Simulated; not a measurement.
## Cost against accuracy in the optics of Te2Pd (model structure)

How far do the settings move the optical read-outs of Te2Pd (model structure)? The cell was made here by substitution or stacking, whether or not such a phase is known.

Program: an electronic-structure code. Level of theory: DFT, PBE, plane-wave PAW, default files, scalar-relativistic, independent-particle optical response without local fields. Results are calculated unless marked as measured.

### 1. Set-up

The cell holds 3 atoms: 2 Te and 1 Pd. Cell: a = 3.991 Å, b = 3.991 Å, c = 29.276 Å, α = 90.0°, β = 90.0°, γ = 120.0°. All Ni replaced by Pd in a single layer of NiTe2. Vacuum lies along c. The height across the vacuum is the one that the program set for its solve, not the one typed.

### 2. Relaxation

The structure was built or cut out here, so it is relaxed before any spectrum is computed.

This step: DFT, PBE, plane-wave PAW, default files, scalar-relativistic, relaxation.

Contents of input.yaml:

```yaml
crystal:
  lattice:
    - [3.99130875, 0.0, 0.0]
    - [-1.99565438, 3.45657477, 0.0]
    - [0.0, 0.0, 18.6485]
  atoms:
    - { symbol: Te, position: [0.0, 0.0, 0.57340769] }
    - { symbol: Te, position: [0.66666667, 0.33333333, 0.42659231] }
    - { symbol: Pd, position: [0.33333333, 0.66666667, 0.5] }
  periodic: [true, true, false]
kpoints:
  mp_grid: { grid: [8, 8, 1] }
scf:
  occupations: { method: fermi_dirac, width: 0.05 }
hamiltonian:
  xc: pbe
  pseudopotentials: { kind: paw }
output:
  forces: true
  stress: true
relax:
  f_tol: 0.02
  max_steps: 50
  cell: {}
```

Launch:

```sh
dft run input.yaml --threads 4 --pin off --max-ram 8192MiB --backend cpu --events-out ev --progress --plain --runs-dir out
```

Numbers of over 12 decimals in the logs are rounded to 6 here.

What it wrote:

```text
[...]
F+E_penalty+E_count = -20933.49625065 eV   max|allowed force component| = 9.572e-3 eV/Å   (the final SCF, on the basis selected at the relaxed cell)
  cell:  # Å, volume = 410.2410 Å³
    - [4.022537, 2.909337350347879e-9, 0]
    - [-2.011268, 3.483619, 0]
    - [0, 0, 29.27577322786]
  atoms:
    - { symbol: Te, position: [0, 0, 0.365768] }
    - { symbol: Te, position: [0.666667, 0.333333, 0.271226] }
    - { symbol: Pd, position: [0.333333, 0.666667, 0.318497] }
[key lines of the parts left out:]
SCF converged after 7 iterations
Free energy (F): -20933.496251 eV
Fermi energy:    -4.500444 eV
P = ½ c Tr σ = 0.0386 N/m
```

It took 14 s on 4 threads of Intel Xeon Platinum 8259CL at 2.50GHz (Skylake/Cascade Lake), shared host; peak memory 0.81 GiB.

With the open boundary the program solves in a cell lengthened to 29.3 Å along the normal; volumes below are of that cell.

The steps of the relaxation:

```csv
step,energy less that of the first step (eV),largest force component (eV/Å),volume (Å³)
1,0.0000,0.2756,403.90
2,0.0313,0.5521,408.60
3,-0.0120,0.0357,408.73
4,-0.0125,0.0095,410.24
5*,-0.0127,0.0096,410.24
```

Relaxation steps marked * repeat the geometry before them on a plane-wave basis chosen anew for their cell, so energy and pressure can jump there. Relaxation step 2 was tried and not accepted.

Forces are held to the 12 operations that the run works with; a distortion that breaks them can't arise in this run.

| cell as run | before | after | change |
| --- | --- | --- | --- |
| a (Å) | 3.991 | 4.023 | +0.8 % |
| b (Å) | 3.991 | 4.023 | +0.8 % |

The atoms that moved most (Å, along periodic axes as changes of fractional coordinates times the final cell, across vacuum about the mean position):

```csv
atom,dx,dy,dz,length
Te2,0.000,0.000,-0.015,0.015
Te1,0.000,0.000,0.015,0.015
```

The relaxed structure:

```cif
data_structure
_symmetry_space_group_name_H-M 'P 1'
_symmetry_Int_Tables_number 1
_cell_length_a 4.0225
_cell_length_b 4.0225
_cell_length_c 29.2758
_cell_angle_alpha 90.000
_cell_angle_beta 90.000
_cell_angle_gamma 120.000
_cell_volume 410.24
loop_
_atom_site_label
_atom_site_type_symbol
_atom_site_fract_x
_atom_site_fract_y
_atom_site_fract_z
_atom_site_occupancy
Te1 Te 0.00000 0.00000 0.36577 1
Te2 Te 0.66667 0.33333 0.27123 1
Pd3 Pd 0.33333 0.66667 0.31850 1
```

The relaxation ends with a largest force component of 0.0096 eV/Å.

### 3. Spectrum

With the density converged, the vertical transitions are summed over the zone.

This step: DFT, PBE, plane-wave PAW, default files, scalar-relativistic, independent-particle optical response without local fields.

Contents of input.yaml:

```yaml
crystal:
  lattice:
    - [4.0225367928, 2.9e-09, 0.0]
    - [-2.0112683989, 3.4836190488, 0.0]
    - [0.0, 0.0, 17.77]
  atoms:
    - { symbol: Te, position: [0.0, 0.0, 0.5778781321] }
    - { symbol: Te, position: [0.6666666667, 0.3333333333, 0.4221218679] }
    - { symbol: Pd, position: [0.3333333333, 0.6666666667, 0.5] }
kpoints:
  mp_grid: { grid: [8, 8, 1] }
scf:
  occupations: { method: gaussian, width: 0.02 }
hamiltonian:
  xc: pbe
  pseudopotentials: { kind: paw }
output:
  optics:
    e_range: [0, 10]
    de: 0.05
    sigma: 0.1
    nscf_kmesh: { grid: [15, 15, 1] }
    bands: { spectra_wanted_up_to: 10 }
```

What it wrote:

```text
[...]
Crystal: 3 atoms, lattice volume = 249.011 Å³
Basis set: ecut = 420 eV, 4895 PW (Γ)
Bands: 30, of which v1, the nominal top of the filled ones, is band 25 counted from 1 (24 counted from 0)
[...]
k-points: 10 of 64
[...]
SCF 1 converged in 10 iterations: F = -20933.495560 eV  dr2 = 3.16e-12
[...]
SCF converged after 10 iterations
Free energy (F): -20933.495560 eV
[...]
Fermi energy:    0.643094 eV
[...]
(head of the table of spectra)
# eps_inf(xx yy zz) = 16.989472 16.989472 4.601379
# eps_inf_bands = all
# eps_inf_summed_bands(xx yy zz) = 16.909816 16.909816 4.519388
# eps_inf_completed(xx yy zz) = 16.989472 16.989472 4.601379
# k_sum = mesh_cells
# eps2_relative_error = 0.0006
# eps_inf_relative_error = 0.0038
# f_sum_n_eff(xx yy zz) = 19.531894 19.531894 19.261664 of n_electrons = 50.000000
# f_sum_n_eff_momentum_only(xx yy zz) = 13.711995 13.711995 13.554154
# n_bands = 55
# n_bands_set_by = photon_energy
# valid_up_to_ev = 14.469387
# evaluated_top_ev = 102.100000
# all_electron_strengths = true
# band_completion = completed
# lanczos_steps = 10
# wanted_up_to_ev = 10.000000
# change_inside_cells = 0.0008 (estimated)
```

Run time: 28 s. Hardware: 4 threads; peak memory 1.3 GiB.

Numbers from this step:

```
static polarisability along x                         : 22.61 Å
onset (0.5 % absorbance, or the direct gap if higher) : 0.5666 eV
strongest absorbance peak                             : 1.031 eV
peak absorbance                                       : 18.15 %
least direct gap on the mesh                          : 0.5666 eV
bands summed                                          : 55
spectra valid up to                                   : 14.47 eV
program's estimate of the k-sum error in Im epsilon   : 0.06 %
electrons in the f-sum                                : 19.53
```

The absorbance of the free sheet, E ∥ x or y has structure finer than the step of the table below, so its rows give means over 0.25 eV, whole bins alone (the curve runs from 0 to 10 eV). Peaks (eV: height): 1.050: 18.1, 2.250: 11.7, 3.000: 12.4, 5.650: 15.0, 6.150: 12.6, 8.750: 9.79, 9.800: 11.8.

Table of absorbance of the free sheet, E ∥ x or y by photon energy; means over each step:

```csv
photon energy (eV),"absorbance of the free sheet, E ∥ x or y (%)"
0.25,0.00563
0.50,2.81
0.75,11.0
1.00,17.0
1.25,14.0
1.50,11.6
1.75,11.3
2.00,9.36
2.25,11.1
2.50,10.2
2.75,8.20
3.00,11.3
3.25,4.84
3.50,2.70
3.75,3.14
4.00,5.10
4.25,5.60
4.50,2.15
4.75,3.90
5.00,6.44
5.25,11.2
5.50,13.5
5.75,13.0
6.00,11.0
6.25,11.3
6.50,9.29
6.75,8.89
7.00,9.43
7.25,7.74
7.50,6.70
7.75,6.61
8.00,5.97
8.25,6.27
8.50,7.92
8.75,9.43
9.00,7.98
9.25,7.76
9.50,10.2
9.75,11.5
```

### 4. Uniaxial strain, x +2.0 %

Deforming the cell changes overlaps and with them gaps and oscillator strengths.

input.yaml, the sections that differ from step 3:

```yaml
crystal:
  lattice:
    - [4.1029875286, 2.9e-09, 0.0]
    - [-2.0514937669, 3.4836190488, 0.0]
    - [0.0, 0.0, 17.77]
  atoms:
    - { symbol: Te, position: [0.0, 0.0, 0.5778781321] }
    - { symbol: Te, position: [0.6666666667, 0.3333333333, 0.4221218679] }
    - { symbol: Pd, position: [0.3333333333, 0.6666666667, 0.5] }
output:
  optics:
    e_range: [0, 10]
    de: 0.05
    sigma: 0.1
    nscf_kmesh: { grid: [14, 14, 1] }
    bands: { spectra_wanted_up_to: 10 }
# kpoints, scf, hamiltonian: as in step 3
```

What it wrote:

```text
[...]
Crystal: 3 atoms, lattice volume = 253.991 Å³
Basis set: ecut = 420 eV, 4943 PW (Γ)
Bands: 30, of which v1, the nominal top of the filled ones, is band 25 counted from 1 (24 counted from 0)
[...]
k-points: 21 of 64
[...]
SCF 1 converged in 10 iterations: F = -20933.482955 eV  dr2 = 3.24e-12
[...]
SCF converged after 10 iterations
Free energy (F): -20933.482955 eV
[...]
Fermi energy:    0.517595 eV
[...]
(head of the table of spectra)
# eps_inf(xx yy zz) = 18.536440 17.465721 4.603001
# eps_inf_bands = all
# eps_inf_summed_bands(xx yy zz) = 18.458936 17.388363 4.523307
# eps_inf_completed(xx yy zz) = 18.536440 17.465721 4.603001
# k_sum = mesh_cells
# eps2_relative_error = 0.0008
# eps_inf_relative_error = 0.0038
# f_sum_n_eff(xx yy zz) = 19.550135 19.575173 19.294662 of n_electrons = 50.000000
# f_sum_n_eff_momentum_only(xx yy zz) = 13.744382 13.741147 13.574855
# n_bands = 56
# n_bands_set_by = photon_energy
# valid_up_to_ev = 14.789461
# evaluated_top_ev = 102.000000
# all_electron_strengths = true
# band_completion = completed
# lanczos_steps = 10
# wanted_up_to_ev = 10.000000
# change_inside_cells = 0.0009 (estimated)
```

Run time: 55 s. Hardware: 4 threads; peak memory 1.6 GiB.

This step gave:

```
static polarisability along x                         : 24.80 Å
onset (0.5 % absorbance, or the direct gap if higher) : 0.5129 eV
strongest absorbance peak                             : 1.007 eV
peak absorbance                                       : 17.68 %
least direct gap on the mesh                          : 0.5129 eV
bands summed                                          : 56
spectra valid up to                                   : 14.79 eV
program's estimate of the k-sum error in Im epsilon   : 0.08 %
electrons in the f-sum                                : 19.55
```

The atoms keep their fractional positions in the strained cell; they aren't relaxed.

The static polarisability goes from 22.6 to 24.8 Å, the least direct gap goes from 0.567 to 0.513 eV, the onset goes from 0.567 to 0.513 eV and the strongest peak goes from 1.03 to 1.01 eV, at 2.0 times the base run's time.

### 5. Functional PBEsol

Another local or semilocal functional on the same cell shows how much of the result is the choice of functional.

This step: DFT, PBEsol, plane-wave PAW, default files, scalar-relativistic, independent-particle optical response without local fields.

Changes to input.yaml since step 4:

```diff
@@ -2,4 +2,4 @@
   lattice:
-    - [4.1029875286, 2.9e-09, 0.0]
-    - [-2.0514937669, 3.4836190488, 0.0]
+    - [4.0225367928, 2.9e-09, 0.0]
+    - [-2.0112683989, 3.4836190488, 0.0]
     - [0.0, 0.0, 17.77]
@@ -14,3 +14,3 @@
 hamiltonian:
-  xc: pbe
+  xc: pbesol
   pseudopotentials: { kind: paw }
@@ -21,3 +21,3 @@
     sigma: 0.1
-    nscf_kmesh: { grid: [14, 14, 1] }
+    nscf_kmesh: { grid: [15, 15, 1] }
     bands: { spectra_wanted_up_to: 10 }
```

What it wrote:

```text
[...]
Crystal: 3 atoms, lattice volume = 249.011 Å³
Basis set: ecut = 420 eV, 4895 PW (Γ)
Bands: 30, of which v1, the nominal top of the filled ones, is band 25 counted from 1 (24 counted from 0)
[...]
k-points: 10 of 64
[...]
SCF 1 converged in 10 iterations: F = -20710.274800 eV  dr2 = 3.73e-12
[...]
SCF converged after 10 iterations
Free energy (F): -20710.274800 eV
[...]
Fermi energy:    0.556776 eV
[...]
(head of the table of spectra)
# eps_inf(xx yy zz) = 17.492149 17.492149 4.584557
# eps_inf_bands = all
# eps_inf_summed_bands(xx yy zz) = 17.412623 17.412623 4.502795
# eps_inf_completed(xx yy zz) = 17.492149 17.492149 4.584557
# k_sum = mesh_cells
# eps2_relative_error = 0.0007
# eps_inf_relative_error = 0.0038
# f_sum_n_eff(xx yy zz) = 19.602506 19.602506 19.341977 of n_electrons = 50.000000
# f_sum_n_eff_momentum_only(xx yy zz) = 13.754821 13.754821 13.599647
# n_bands = 55
# n_bands_set_by = photon_energy
# valid_up_to_ev = 14.506008
# evaluated_top_ev = 102.100000
# all_electron_strengths = true
# band_completion = completed
# lanczos_steps = 10
# wanted_up_to_ev = 10.000000
# change_inside_cells = 0.0008 (estimated)
```

It took 29 s on 4 threads; peak memory 1.3 GiB.

Numbers from this step:

```
static polarisability along x                         : 23.32 Å
onset (0.5 % absorbance, or the direct gap if higher) : 0.5495 eV
strongest absorbance peak                             : 1.017 eV
peak absorbance                                       : 18.21 %
least direct gap on the mesh                          : 0.5495 eV
bands summed                                          : 55
spectra valid up to                                   : 14.51 eV
program's estimate of the k-sum error in Im epsilon   : 0.07 %
electrons in the f-sum                                : 19.60
```

The absorbance of the free sheet has structure finer than the step of the table below, so its rows give means over 0.5 eV, whole bins alone (the curve runs from 0 to 10 eV). Peaks (eV: height): base run 1.05: 18.1, 2.25: 11.7, 3.00: 12.4, 5.65: 15.0, 6.15: 12.6, 8.75: 9.79, 9.80: 11.8; functional PBEsol 1.00: 18.2, 2.25: 11.6, 3.00: 12.5, 4.15: 7.89, 5.60: 15.3, 8.75: 9.64, 9.80: 11.8.

The runs together. Absorbance of the free sheet against photon energy; means over each step:

| photon energy (eV) | base run (%) | functional PBEsol (%) |
| --- | --- | --- |
| 0.5 | 3.79 | 4.13 |
| 1.0 | 15.4 | 15.5 |
| 1.5 | 12.0 | 11.8 |
| 2.0 | 9.93 | 9.94 |
| 2.5 | 9.90 | 9.80 |
| 3.0 | 9.43 | 9.47 |
| 3.5 | 2.82 | 2.85 |
| 4.0 | 5.19 | 5.31 |
| 4.5 | 2.91 | 2.93 |
| 5.0 | 6.91 | 7.42 |
| 5.5 | 13.4 | 13.9 |
| 6.0 | 11.5 | 11.4 |
| 6.5 | 9.45 | 9.36 |
| 7.0 | 9.09 | 8.93 |
| 7.5 | 6.84 | 6.69 |
| 8.0 | 6.16 | 6.23 |
| 8.5 | 7.88 | 7.93 |
| 9.0 | 8.17 | 8.07 |
| 9.5 | 10.0 | 10.1 |

The static polarisability goes from 22.6 to 23.3 Å, the least direct gap goes from 0.567 to 0.550 eV, the onset goes from 0.567 to 0.550 eV and the strongest peak goes from 1.03 to 1.02 eV, at about the same cost.

### 6. Another setting tried

In this try the input is made faulty on purpose, to show what that does.

This step: DFT, PBE, plane-wave PAW, default files, scalar-relativistic, independent-particle optical response without local fields.

Changes to input.yaml since step 5:

```diff
@@ -13,4 +13,5 @@
   occupations: { method: gaussian, width: 0.02 }
+  max_iter: 60
 hamiltonian:
-  xc: pbesol
+  xc: pbe
   pseudopotentials: { kind: paw }
@@ -20,3 +21,3 @@
     de: 0.05
-    sigma: 0.1
+    sigma: 3.0
     nscf_kmesh: { grid: [15, 15, 1] }
```

What it wrote:

```text
[...]
Crystal: 3 atoms, lattice volume = 249.011 Å³
Basis set: ecut = 420 eV, 4895 PW (Γ)
Bands: 30, of which v1, the nominal top of the filled ones, is band 25 counted from 1 (24 counted from 0)
Symmetry: 12 space group operations
[...]
k-points: 10 of 64
[...]
SCF iter   1: F=—  HF=-20933.497625 eV  |F-HF|=—  |Δ(HF+E_count)|=         —  Δρ=2.46e-3  dr2=2.69e-2  ethr=1.77e-3  ⟨swp⟩=9.9  Hψ=1560  notcnv=0
[...]
SCF iter  10: F=-20933.495560 eV  HF=-20933.495560 eV  |F-HF|=3.64e-12  |Δ(HF+E_count)|=  4.00e-11  Δρ=3.26e-8  dr2=3.16e-12  ethr=1.00e-12  ⟨swp⟩=9.6  Hψ=1141  notcnv=0
SCF 1 converged in 10 iterations: F = -20933.495560 eV  dr2 = 3.16e-12
[...]
NSCF: frozen V_eff on 27 k-points
[...]
output.optics: what the bands over the 101 summed would add to eps1, eps2 and the energy-loss function is held between a lower and an upper bound (5 Lanczos steps). eps1, eps2 and their loss function (loss_summed_bands) are given on every row as the summed bands alone make them. Along an axis, on a row where the two bounds hold the loss function to about 1 % of the greater of itself and 0.5 % of |1/eps|, its cell (loss_completed) is given, with the completed eps1 and eps2 that it is formed of (a cell that is left empty reads nan in the table and null in the record). The two bounds hold it so along every axis on all 201 rows up to 10.000 eV. [rest of the remark cut]
SCF converged after 10 iterations
Free energy (F): -20933.495560 eV
[...]
Internal energy: -20933.495560 eV  (E = F + TS)
E sigma→0 (E₀):  -20933.495560 eV
Fermi energy:    0.643094 eV
[...]
--- Band table (eV; the first three rows and the last of 10) ---
  k-point 0: bands = [... 21 lower, -1.4872, -0.2090, 0.4934, 0.4934, 2.1538, 2.1538, 4.3049, 4.5661, ... 1 higher]
  k-point 1: bands = [... 21 lower, -1.6543, -0.2031, 0.0561, 0.2642, 1.3506, 2.0379, 4.5941, 4.8830, ... 1 higher]
  k-point 2: bands = [... 21 lower, -2.0948, -1.1168, -0.3773, -0.0714, 0.8069, 1.9473, 4.7803, 5.2996, ... 1 higher]
  k-point 9: bands = [... 21 lower, -2.7148, -2.1554, -1.4239, -1.3553, 0.9653, 1.2888, 5.4338, 6.6583, ... 1 higher]
```

The job ended after 39 s (4 threads; peak memory 1.2 GiB; 2.5 min of CPU time).

In the SCF lines HF is the Harris–Foulkes energy and dr2 the Hartree energy of the density residual, in eV; the loop may stop once dr2 is under the threshold and the program's other checks hold. Hψ counts applications of the Hamiltonian.

The run finished. A setting was moved off its sound value on purpose, so it serves as a test and not as the result.

The fault put into the input: lines several electronvolts wide (output.optics.sigma = 3.0).

The cure is to go back to the base run's input.

The static polarisability goes from 22.6 to 8.17 Å, the least direct gap stays at 0.567 eV and the strongest peak, at 1.03 eV before, now lies at 4.35 eV, at 1.4 times the base run's time. The lines are 3 eV wide here and 0.1 eV there, which moves peaks by itself.

The absorbance of the free sheet has structure finer than the step of the table below, so its rows give means over 0.5 eV, whole bins alone (the curve runs from 0 to 10 eV). Peaks (eV: height): sound run 1.05: 18.1, 2.25: 11.7, 3.00: 12.4, 5.65: 15.0, 6.15: 12.6, 8.75: 9.79, 9.80: 11.8; this run 4.35: 10.4.

The runs together. Absorbance of the free sheet against photon energy; means over each step:

| photon energy (eV) | sound run (%) | this run (%) |
| --- | --- | --- |
| 0.5 | 3.79 | 0.560 |
| 1.0 | 15.4 | 1.96 |
| 1.5 | 12.0 | 3.90 |
| 2.0 | 9.93 | 5.94 |
| 2.5 | 9.90 | 7.74 |
| 3.0 | 9.43 | 9.10 |
| 3.5 | 2.82 | 9.95 |
| 4.0 | 5.19 | 10.3 |
| 4.5 | 2.91 | 10.4 |
| 5.0 | 6.91 | 10.3 |
| 5.5 | 13.4 | 10.0 |
| 6.0 | 11.5 | 9.80 |
| 6.5 | 9.45 | 9.59 |
| 7.0 | 9.09 | 9.40 |
| 7.5 | 6.84 | 9.23 |
| 8.0 | 6.16 | 9.06 |
| 8.5 | 7.88 | 8.88 |
| 9.0 | 8.17 | 8.68 |
| 9.5 | 10.0 | 8.45 |

(Part 1 of 2 ends here.)

[Logs are printed without paths, hosts, clocks, repeated set-up lines and the standing remarks that a program may print on its own settings, such as how far it seeks lower states.]

[Hosts, paths, dates, database ids (printed as entryN), source tags and the programs' standing remarks are cut or masked in the printed files.]
